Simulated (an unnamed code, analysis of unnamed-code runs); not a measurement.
# Migration in Li6Br3N (P2_1/c): V_Li hop (2.7 Å), charge 0, part 2 of 2

Wanted: path and barrier of a jump of Li in Li6Br3N (P2_1/c) at charge 0. The case: V_Li hop (2.7 Å), in a cell of 40 host atoms with 1 Li taken out.

unnamed code; plane-wave PAW DFT, PBEsol; nudged elastic band between two relaxed defect structures.

So far, barrier backward (eV): step 4 (nudged elastic band, charge 0) 0.128.

**5. Single point at the top of the path, PBEsol**

A single point at the top of the band gives the levels near the gap and the populations there.

This step: plane-wave PAW DFT, PBEsol; single point of a defect supercell on a structure of the PBEsol path.

q0_M1.top.probe/input.yaml reads:

```yaml
crystal:
  lattice:
    - [6.16672471, 6.29991558, -0.01161901]
    - [-6.16672471, 6.29991558, 0.01161901]
    - [-6.12768378, 0.0, 8.88140991]
  atoms:
    - { symbol: Li, position: [0.35783295, 0.07553201, 0.71326382] }
    - { symbol: Li, position: [0.87539779, 0.56890668, 0.70143141] }
    - { symbol: Li, position: [0.03551278, 0.79763312, 0.97843971] }
    - { symbol: Li, position: [0.55764383, 0.3080642, 0.97084961] }
    - { symbol: Li, position: [0.44816073, 0.68899799, 0.02953904] }
    - { symbol: Li, position: [0.95806811, 0.19667777, 0.02425048] }
    - { symbol: Li, position: [0.93991426, 0.7375209, 0.46060044] }
    - { symbol: Li, position: [0.03697897, 0.29098886, 0.51310806] }
[... 23 atom lines left out ...]
    - { symbol: Br, position: [-0.00073747, 0.50339658, -0.00941329] }
    - { symbol: Br, position: [0.50316558, -0.00036874, 0.00779293] }
    - { symbol: Br, position: [0.24766016, 0.75364284, 0.49603653] }
    - { symbol: Br, position: [0.74911978, 0.24378856, 0.50393327] }
    - { symbol: "N", position: [0.24813484, 0.24695114, 0.50347095] }
    - { symbol: "N", position: [0.75196938, 0.75249985, 0.50342013] }
    - { symbol: "N", position: [-0.00861973, -0.00060619, -0.00340315] }
    - { symbol: "N", position: [0.50282142, 0.49801186, 0.00073323] }
basis:
  ecutwfc: 420
  xc_grid: 2
hamiltonian:
  xc: pbesol
kpoints:
  mp_grid: { grid: [1, 1, 1], shift: [0.25, 0.25, 0.25] }
magnetization:
  spin_polarized: true
  initial_magnetization: 1
  spin_locking: { lock_magnetization: hard }
scf:
  occupations: { method: fixed }
  max_iter: 60
output:
  forces: true
  eigenvalues: true
  eigenstates: { localisation: true }
  populations: true
  write_density: true
  write_potential: true
  volumetric_format: npy
  elf: true
checkpoint:
  write: "../q0_M1.top.probe.run"
  compress: false
  write_wavefunctions: false
  write_every: 100000
```

Run with:

```console
$ dft run input.yaml --threads 4 --pin off --max-ram 7536MiB --backend cpu --events-out ev --progress --plain --runs-dir out
```

The job ended after 15 s (4 threads of Arm Neoverse V2, shared host; peak memory 1.2 GiB; 60 s of CPU time).

Numbers from this step:

```
free energy                           : -39062.1013 eV
total moment                          : 1 μB
integral of the absolute spin density : 1.096 μB
spin contamination                    : 0.004482
```

From eigenstates.tsv, first k-point; energies on the run's zero. The participation number counts the atoms that a state is spread over, of 39; bands count from 0.

| spin | band | energy (eV) | occupation | participation | largest share on | share |
| --- | --- | --- | --- | --- | --- | --- |
| down | 80 | 2.977 | 1.00 | 6.8 | N39 | 0.31 |
| down | 81 | 2.997 | 1.00 | 7.1 | N37 | 0.29 |
| down | 82 | 3.039 | 1.00 | 7.1 | N37 | 0.25 |
| down | 83 | 3.082 | 1.00 | 8.0 | N37 | 0.22 |
| down | 84 | 3.098 | 1.00 | 6.1 | N39 | 0.35 |
| down | 85 | 3.136 | 1.00 | 6.1 | N37 | 0.34 |
| down | 86 | 3.431 | 0.00 | 2.5 | N36 | 0.63 |
| down | 87 | 6.360 | 0.00 | 38.1 | Li10 | 0.03 |
| down | 88 | 6.749 | 0.00 | 31.6 | Li3 | 0.05 |
| down | 89 | 6.887 | 0.00 | 33.6 | Li2 | 0.05 |
| down | 90 | 6.943 | 0.00 | 32.8 | Li19 | 0.05 |
| up | 81 | 2.953 | 1.00 | 7.1 | N39 | 0.25 |
| up | 82 | 2.977 | 1.00 | 7.3 | N38 | 0.26 |
| up | 83 | 3.023 | 1.00 | 7.1 | N39 | 0.26 |
| up | 84 | 3.069 | 1.00 | 7.4 | N37 | 0.26 |
| up | 85 | 3.085 | 1.00 | 5.8 | N39 | 0.36 |
| up | 86 | 3.115 | 1.00 | 7.0 | N37 | 0.27 |
| up | 87 | 6.342 | 0.00 | 38.1 | Li10 | 0.03 |
| up | 88 | 6.743 | 0.00 | 31.6 | Li6 | 0.05 |
| up | 89 | 6.877 | 0.00 | 33.8 | Li2 | 0.05 |
| up | 90 | 6.937 | 0.00 | 32.7 | Li19 | 0.05 |
| up | 91 | 7.073 | 0.00 | 24.6 | Li11 | 0.09 |

Under PBEsol at one point at (¼, ¼, ¼), the highest filled state is spin down, spread over 6 of 39 atoms, and the lowest empty one, 0.29 eV above it, is spin down, spread over 2 of 39 atoms.

Löwdin populations of the atoms near the centre, and their excess over far atoms of the same element, which can also hold differences between inequivalent host sites (the log counts sites from 0):

| atom | distance from the centre (Å) | electrons | excess |
| --- | --- | --- | --- |
| Li16 | 0.51 | 2.347 | -0.023 |
| N36 | 1.42 | 6.330 | -0.402 |
| Li14 | 2.33 | 2.357 | -0.013 |
| Li22 | 2.39 | 2.358 | -0.012 |
| Br30 | 2.74 | 7.502 | -0.002 |
| Br24 | 2.86 | 7.503 | -0.001 |
| Li8 | 3.04 | 2.352 | -0.018 |
| Li1 | 3.16 | 2.358 | -0.012 |

The largest moments in the atoms' spheres: N36 0.55, N37 0.02, Br25 0.02, Li8 0.02, Br27 0.02, N38 0.02 μB.

Spin density in the bc plane at fractional x = 0.290, through the centre, with atoms of Li and Br and N within 0.45 Å of it.

Values in units of 1e-1 e/Å³, 13 rows by 16 columns, each cell a mean:
```
0.0 0.0 0.0 0.0 0.0 0.0 0.0 0.0 0.0 0.0 0.0 0.0 0.0 0.0 0.0 0.0
0.0 0.0 0.0 0.0 0.0 0.0 0.0 0.0 0.0 0.0 0.0 0.0 0.0 0.0 0.0 0.0
0.0 0.0 0.0 0.0 0.0 0.0 0.0 0.0 0.0 0.0 0.0 0.0 0.0 0.0 0.0 0.0
0.0 0.0 0.0 0.0 0.0 0.0 0.0 0.0 0.0 0.0 0.0 0.0 0.0 0.0 0.0 0.0
0.0 0.1 0.1 0.0 0.0 0.0 0.0 0.0 0.0 0.0 0.0 0.0 0.0 0.0 0.0 0.0
0.0 0.2 1.4 3.5 0.6 0.0 0.0 0.0 0.0 0.0 0.0 0.0 0.0 0.0 0.0 0.0
0.0 0.1 0.8 4.4 2.3 0.0 0.0 0.0 0.0 0.0 0.0 0.0 0.0 0.0 0.0 0.0
0.0 0.0 0.0 0.1 0.1 0.0 0.0 0.0 0.0 0.0 0.0 0.0 0.0 0.0 0.0 0.0
0.0 0.0 0.0 0.0 0.0 0.0 0.0 0.0 0.0 0.0 0.0 0.0 0.0 0.0 0.0 0.0
0.0 0.0 0.0 0.0 0.0 0.0 0.0 0.0 0.0 0.0 0.0 0.0 0.0 0.0 0.0 0.0
0.0 0.0 0.0 0.0 0.0 0.0 0.0 0.0 0.0 0.0 0.0 0.0 0.0 0.0 0.0 0.0
0.0 0.0 0.0 0.0 0.0 0.0 0.0 0.0 0.0 0.0 0.0 0.0 0.0 0.0 0.0 0.0
0.0 0.0 0.0 0.0 0.0 0.0 0.0 0.0 0.0 0.0 0.0 0.0 0.0 0.0 0.0 0.0
```
Columns run along b (8.8 Å), rows up along c (10.8 Å). Atoms in or near the plane, at fractional coordinates: Li at (0.41, 0.03), Li at (0.62, 0.79), Li at (0.43, 0.56), Li at (0.35, 0.33), Br at (0.75, 0.50), N at (0.25, 0.50).

ELF in the bc plane at fractional x = 0.290, through the centre, with atoms of Li and Br and N within 0.45 Å of it. It is the smooth field of the valence electrons, not physical close to the nuclei.

Ten even steps from '_' (0.09 × 1e-1) to '@' (9.86 × 1e-1), each cell a mean:
```
......______________----____....______....______..
::::..______..::::..______..--..__..::====--..__..
..::..____..--++++==::....::::..__..--**##**==..__
____..____..==**####++::..________..==**######==..
..________..==####%%##++::____--::__::**######**==
____________::++######**==____++##::__--**####**==
____..______..::++****++--..____..______::==++==::
____::____::......::--::..____..::....______....__
______..--****--____________::++######++::________
__::==**##%%%%##::__==--__..++##%%%%%%%%##==..____
__::++##%%####%%++..%%@@==__++%%%%**++**%%##++..__
____--**##**++%%%%--::**==__--%%%%**....##%%##--__
______--##%%%%%%%%##--______..**%%%%**++##%%##==__
______..==**##******==..______..==##%%%%%%%%**--__
..--::..........::..______....____::==**##**--..__
++####**==::__==@@%%::__::++++++--..__..::::..__::
##%%%%%%%%##::..**@@==__++##%%%%%%##==..______..==
%%%%##**%%%%##--__::____**%%%%%%%%%%%%++..____..++
##%%##++++%%%%**::____..++%%%%%%##%%%%%%--______--
++##%%%%%%%%%%##--______::**%%%%%%%%%%%%++..____..
..==**%%%%%%%%**--________::++##%%%%%%##++..______
____::==**##**--____________..==**##**++--..______
________..::::____**##--________..::::::..________
__________________**@@%%..________________________
```
Columns run along b (8.8 Å), rows up along c (10.8 Å). Atoms in or near the plane, at fractional coordinates: Li at (0.41, 0.03), Li at (0.62, 0.79), Li at (0.43, 0.56), Li at (0.35, 0.33), Br at (0.75, 0.50), N at (0.25, 0.50).

ELF of down spins in the bc plane at fractional x = 0.290, through the centre, with atoms of Li and Br and N within 0.45 Å of it. It is the smooth field of the valence electrons, not physical close to the nuclei.

Ten even steps from '0' (0.08 × 1e-1) to '9' (9.86 × 1e-1), each cell a mean:
```
1110000000330011000110001
2210001221000131112443101
1210013554211221113676410
0010014677521000014677741
1000014778752003202677764
0000002577764005720367764
0010001246653100100024542
0020022112321001211000110
0001377410000025777520000
0245789820430157888874100
0146658961894058865687510
0025635894264038861178730
0003788998300016886578740
0001477766510001478888630
1322121121100110024676310
5776520498202555310122102
7888872169405788874100014
8876887302006888888510015
7875588620015888788830003
5788888730002688888851001
1468888630000257888751000
0024676300000014676531000
0000122006730000122210000
0000000006981000000000000
```
Columns run along b (8.8 Å), rows up along c (10.8 Å). Atoms in or near the plane, at fractional coordinates: Li at (0.41, 0.03), Li at (0.62, 0.79), Li at (0.43, 0.56), Li at (0.35, 0.33), Br at (0.75, 0.50), N at (0.25, 0.50).

**6. Summary of results**

| Property | Result |
| --- | --- |
| barrier forward | 0.10 eV |
| barrier backward | 0.13 eV |
| end less start | -0.02 eV |
| hop length | 2.56 Å |
| band iterations, as the log counts them | 21 |

**Reading.** The top of the band lies 0.10 eV above the start and 0.13 eV above the end. With an assumed prefactor of 1e13 per second it gives one hop a second along this one path at about 40 K; whether such hops link up through the crystal wasn't checked. The order of the top as a saddle was not checked for all atoms, so a bent path could be lower. What this leaves open: one k-point off the zone centre stands for the whole zone; periodic copies of the defect are only 8.8 Å apart; PBEsol makes the gap too small and tends to spread out bound carriers.

[Logs are printed without paths, hosts, clocks, repeated set-up lines and the standing remarks that a program may print on its own settings, such as how far it seeks lower states.]

[Hosts, paths, dates, database ids (printed as entryN), source tags and the programs' standing remarks are cut or masked in the printed files.]
